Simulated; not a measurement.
# ZnO (P6_3mc): Ge_Zn, q = +2, part 2 of 2

Wanted: the geometry of Ge_Zn at charge +2 in ZnO (P6_3mc), and the states that it brings. We take a cell of 72 host atoms with 1 Zn taken out and 1 Ge put in.

Plane-wave PAW DFT, r2SCAN; relaxation and single points of a defect supercell at fixed charge in a uniform background.

So far: The structure; Relaxing the atoms, r2SCAN.

### Step 3. Single point on the relaxed structure

Level of this step: plane-wave PAW DFT, r2SCAN; single point of a charged defect supercell on the structure relaxed with r2SCAN; PAW set soft_1.

The relaxed structure is kept and the sampling changed to a 2×2×2 shifted mesh. This run also reports how far each state near the gap is spread.

The sampling is now a 2×2×2 shifted mesh.

Input file qp2.point/input.yaml:

```yaml
crystal:
  checkpoint: "../qp2.relax.run"
  host: checkpoint
total_charge: 2
basis:
  ecutwfc: 500
  xc_grid: 2
hamiltonian:
  xc: r2scan
  pseudopotentials: { kind: paw, paw: { folder: soft_1 } }
kpoints:
  mp_grid: { grid: [2, 2, 2], shift: [0.5, 0.5, 0.5] }
scf:
  occupations: { method: fermi_dirac, width: 0.01 }
  max_iter: 100
output:
  forces: true
  eigenvalues: true
  charged_corrections:
    epsilon: [5.3, 5.3, 5.34]
    static_epsilon: [10.07, 10.07, 10.93]
    defect_position: [0.444444, 0.555556, 0.500209]
  eigenstates: { localisation: true }
  populations: true
  band_densities: [{ bands: [v1, v1] }, { bands: [c1, c1] }]
  write_density: true
  write_potential: true
  volumetric_format: npy
checkpoint:
  read: "../qp2.relax.run"
  write: "../qp2.point.run"
  compress: false
  write_wavefunctions: false
  write_every: 100000
```

The run is started by

```
dft run input.yaml --threads 4 --pin off --max-ram 15073MiB --backend cpu --events-out ev --progress --plain --runs-dir out
```

Numbers of over 12 decimals in the logs are rounded to 6 here.

The log of the run:

```text
[...]
crystal.checkpoint: the structure is that of <dir>, a `relax` run, at its step 6: its result, under r2scan at a charge of 2 e; 72 atoms read, 0 with a starting moment; crystal.structure_sha256 for this input is
[...]
Crystal: 72 atoms, lattice volume = 850.248 Å³
Basis set: ecut = 500 eV, 21561 PW (Γ), exchange–correlation on 144×144×160 points (8 copies of the dense FFT grid, shifted against one another)
Bands: 396, of which v1, the nominal top of the filled ones, is band 324 counted from 1 (323 counted from 0)
Symmetry: 1 space group operations
[...]
k-points: 4 of 8 (time reversal used)
[...]
Stability of the state it starts from, as read at its close in the unpolarized treatment: not read negative (Ritz values of 1 − χ₀K, real part plus size of imaginary part, from 0.95 to 1.1, by its mixing steps under no symmetry)
[...]
SCF iter   7: F=-141211.405078 eV  HF=-141211.405078 eV  |F-HF|=3.34e-8  |Δ(HF+E_count)|=   6.00e-9  Δρ=2.96e-6  dr2=6.32e-8  dr2_τ=3.07e-9  ethr=1.54e-11  ⟨swp⟩=8.0  Hψ=10578  notcnv=0
SCF 1 converged in 7 iterations: F = -141211.405078 eV  dr2 = 6.32e-8
[...]
SCF converged after 7 iterations
Free energy (F): -141211.405078 eV
[...]
Internal energy: -141211.405078 eV  (E = F + TS)
E sigma→0 (E₀):  -141211.405078 eV
Fermi energy:    7.932791 eV
[...]
--- Forces (eV/Å), atoms counted from 1 ---
  atom   1  Zn    -0.00499341     0.00275263     0.00888704
  atom   2  Zn     0.00318799    -0.00168083     0.00677509
  [... 6 atoms left out ...]
  atom   9  Zn    -0.00275400    -0.00167590     0.00503857
  [... 1 atom left out ...]
  atom  11  O      0.02146616     0.01901706     0.00165018
  [... 1 atom left out ...]
  atom  13  Zn    -0.00665839    -0.00196075     0.01033979
  [... 21 atoms left out ...]
  atom  35  O     -0.02270715     0.01412155     0.00017812
  atom  36  O      0.00078951    -0.00192915    -0.00645066
  atom  37  Zn    -0.00115648     0.00105135     0.00488404
  atom  38  Ge    -0.00413242     0.00232068     0.00026238
  [... 1 atom left out ...]
  atom  40  O      0.00236903    -0.00293191    -0.02837087
  [... 2 atoms left out ...]
  atom  43  O     -0.00503680    -0.02807212     0.00055012
  [... 1 atom left out ...]
  atom  45  Zn    -0.00305125     0.00758573     0.00829105
  [... 27 atoms left out ...]
  max |Σ_I F_I| component: 3.95e-3 eV/Å
[...]
F Makov-Payne    = n/a  (the rows are of the electrons' constant alone; dft place-levels tells what screens the charge)
[...]
--- Band table (eV) ---
[...]
[... further k-points left out ...]
--- Löwdin populations: 72 sites ---
  site symbol       q [e]
     0     Zn     10.5078
     1     Zn     10.5134
  [... 6 atoms left out ...]
     8     Zn     10.5099
  [... 1 atom left out ...]
    10      O      7.0074
  [... 1 atom left out ...]
    12     Zn     10.5108
  [... 21 atoms left out ...]
    34      O      7.0076
    35      O      7.3058
    36     Zn     10.5109
    37     Ge     12.5870
  [... 1 atom left out ...]
    39      O      7.0107
  [... 2 atoms left out ...]
    42      O      7.0073
  [... 1 atom left out ...]
    44     Zn     10.5108
  [... 27 atoms left out ...]
  spilling = 0.008848 (of n_electrons = 648.000000)
--- Band densities, each state counted as filled ---
  window                                       electrons  max residual (eV)  cut levels
  bands: [v1, v1]                               2.000000            8.0e-10           0
  bands: [c1, c1]                               2.000000             3.1e-5           0
```

The job ended after 3.3 min (4 threads of Arm Neoverse V1, shared host; peak memory 7.4 GiB).

Reading the cycles: dr2 is the Hartree energy of the density residual (eV), the measure of convergence; HF is the Harris–Foulkes estimate of the energy, which meets the free energy F at convergence.

Under r2SCAN at a 2×2×2 shifted mesh the largest force component on this structure is 0.03 eV/Å.

From eigenstates.tsv, first k-point; energies on the run's zero. The participation number counts the atoms that a state is spread over, of 72; bands count from 0.

```csv
spin,band,energy (eV),occupation,participation,largest share on,share
both,318,6.525,2.00,47.4,O4,0.05
both,319,6.590,2.00,46.8,O55,0.04
both,320,6.601,2.00,44.7,O31,0.04
both,321,6.624,2.00,46.3,O39,0.05
both,322,6.737,2.00,51.9,O20,0.04
both,323,6.843,2.00,44.0,O55,0.05
both,324,9.481,0.00,65.8,Ge38,0.03
both,325,10.285,0.00,51.0,Ge38,0.05
both,326,10.450,0.00,57.9,O59,0.03
both,327,10.664,0.00,66.1,Zn34,0.03
both,328,11.248,0.00,54.9,O55,0.03
```

Under r2SCAN at the first k-point of a 2×2×2 shifted mesh, the highest filled state is spread over 44 of 72 atoms, and the lowest empty one, 2.64 eV above it, is spread over 66 of 72 atoms.

Valence electrons by atom (Löwdin), nearest atoms first, with the excess over far atoms of the same element, which can also hold differences between inequivalent host sites (the log counts sites from 0):

```csv
atom,distance from the centre (Å),electrons,excess
Ge38,0.01,12.587,-
O11,1.78,7.007,-0.296
O35,1.78,7.008,-0.296
O43,1.78,7.007,-0.296
O40,1.79,7.011,-0.293
O36,3.22,7.306,0.002
Zn13,3.27,10.511,-0.001
Zn45,3.27,10.511,-0.001
```

Smooth density of the highest filled band in the ac plane at fractional y = 0.556, through the centre, with atoms of Zn and O and Ge within 0.45 Å of it.

Ten steps, logarithmic in the rise over the least value, from '_' (0.00 Å⁻³) to '@' (0.10 Å⁻³), each cell a mean:
```
..--##%%++..::--::..::**##==..::----..--**%%++..::==--
::________..::----::________..::----::________..--====
..________....::::..__________..::::..________..::--::
______________________________________________________
______________________________________________________
________..__________________________________..____....
__::======::__________......________..::==++==::______
..--++**++::..______..------..______..--++**++::______
__..::::::..________..::::::..______....::::::..______
______________________________________________________
____....________________________________....__________
__..==++::____________________________..--++--________
__..----..______________________________::==::__......
________________________________________________......
__________________________________________________..__
______________________________________________________
__________________________________________________....
........::....................__............::....::..
::==******--........--++++++--......::==******--......
::++##%%**--..____::==**##**--..____::++##%%**--..____
..::--..--::______..::::..::..______..::::::--::______
______________________________________________________
__..----::..________..::::::..________::----::..______
..==%%@@##::........--##%%**::........==%%@@##--......
```
Columns run along a (9.7 Å), rows up along c (10.4 Å). Atoms in or near the plane, at fractional coordinates: Zn at (0.11, 0.00), O at (0.11, 0.19), Zn at (0.11, 0.50), O at (0.11, 0.69), Zn at (0.44, 0.00), O at (0.44, 0.19), Ge at (0.44, 0.50), O at (0.44, 0.67), Zn at (0.78, 0.00), O at (0.78, 0.19), Zn at (0.79, 0.50), O at (0.78, 0.69).

Smooth density of the lowest empty band in the ac plane at fractional y = 0.556, through the centre, with atoms of Zn and O and Ge within 0.45 Å of it.

Ten even steps from '0' (-2.63 × 1e-2 Å⁻³) to '9' (4.92 × 1e-2 Å⁻³), each cell a mean:
```
333333333333333333333333333
333333333333333333333333333
333333333333333333333333333
333333333333333333333333333
333333344433334443333333333
333333344333333444333333333
334543333333433333335543333
346863333347853333347743333
334443333347953333334433333
333333333333333333333333333
333333333444444433333333333
334433333442044333334433333
334433333343244333333433333
333443333345543333334433333
333433333334443333334433333
333333333333333333333333333
333333343333333343333333333
333433343333433343333433333
335753333336753333346743333
335753333335643333346643333
333433333333433333334433333
333333333333333333333333333
333333333333333333333333333
333433333334433333334433333
```
Columns run along a (9.7 Å), rows up along c (10.4 Å). Atoms in or near the plane, at fractional coordinates: Zn at (0.11, 0.00), O at (0.11, 0.19), Zn at (0.11, 0.50), O at (0.11, 0.69), Zn at (0.44, 0.00), O at (0.44, 0.19), Ge at (0.44, 0.50), O at (0.44, 0.67), Zn at (0.78, 0.00), O at (0.78, 0.19), Zn at (0.79, 0.50), O at (0.78, 0.69).

Electrostatic potential energy in the ac plane at fractional y = 0.556, through the centre, with atoms of Zn and O and Ge within 0.45 Å of it. With pseudopotentials it is smooth inside the atoms' cores, unlike the true potential.

Ten even steps from '0' (-49 eV) to '9' (11 eV), each cell a mean:
```
840026999840026999840026999
985569999985569999986569999
999999999999999999999999999
999999999999999999999999999
999999999999999999999999999
998899888999999988998899888
974359989985479988973359988
963148999962148999962148999
996579999983259999996579999
998889999987679999998789999
852248999865557999963137999
720016999756656899840005999
830027999855656899851016999
975579999876568999986568999
999999999998899999999999999
999999999999999999999999999
999999999999999999999999999
998899888998799988998799988
973249988973258988973259988
973248999972248999962148999
996579999996579999996589999
998889999998889999998889999
963248999963248999963248999
830016999830015999830016999
```
Columns run along a (9.7 Å; values clipped at the 3rd and 97th percentile), rows up along c (10.4 Å). Atoms in or near the plane, at fractional coordinates: Zn at (0.11, 0.00), O at (0.11, 0.19), Zn at (0.11, 0.50), O at (0.11, 0.69), Zn at (0.44, 0.00), O at (0.44, 0.19), Ge at (0.44, 0.50), O at (0.44, 0.67), Zn at (0.78, 0.00), O at (0.78, 0.19), Zn at (0.79, 0.50), O at (0.78, 0.69).

From the caveats of place-levels on the r2SCAN run of this state at a 2×2×2 shifted mesh, each cut to its opening words:

- charge +2: how wide its charge is, is not read beside other atoms or cores, and a band state would take no correction

### Step 4. What came out

* charge: +2
* total moment: none, the run has no spin polarisation
* energy gained in the first finished relaxation of this state as set up: 3.86 eV, from the randomly displaced start
* largest displacement from the ideal sites: 0.19 Å
* neighbours of Ge38: O 1.79, O 1.79, O 1.79, O 1.79, O 3.22, Zn 3.26, Zn 3.26, Zn 3.26, Zn 3.28, Zn 3.28, Zn 3.28, Zn 3.29, Zn 3.29, Zn 3.29 Å
* move of Ge38 off its site: 0.01 Å
* highest filled state at the first k-point: spread over 44 of 72 atoms
* lowest empty state at the first k-point: 2.64 eV above it, spread over 66 of 72 atoms

In words: At charge +2 the cell relaxes by 3.86 eV from its start (a figure that depends in part on that start) in its first finished relaxation; after the last one (r2SCAN) atoms stand up to 0.19 Å from the ideal sites; at the first k-point the highest filled state is spread over 44 of 72 atoms and the lowest empty one lies 2.64 eV above it. place-levels (r2SCAN) holds charge +2 at 0 μB, and puts (+2/+1) at 1.27 eV (with band filling) above the valence top, with a gap of 1.23 eV. The energy fell by 3.860 eV from the randomly displaced start; against the sites as typed, O35 ends farthest off, by 0.19 Å. Against a neutral run at the same places, place-levels reads the difference in charge as wide (2.98 Å where it is widest against the cell, wide from 1.46 Å); the carrier so read can be that of either run. What this leaves open: r2SCAN makes the gap too small and tends to spread out bound carriers.

[Logs are printed without paths, hosts, clocks, repeated set-up lines and the standing remarks that a program may print on its own settings, such as how far it seeks lower states.]

[Hosts, paths, dates, database ids (printed as entryN), source tags and the programs' standing remarks are cut or masked in the printed files.]

[A defect's name tells the site on which it was built; relaxed atoms can leave that site.]

[For some hosts the program warned that the k-mesh of the response run may be too coarse for force constants and the static dielectric constant; such warnings are not shown here.]
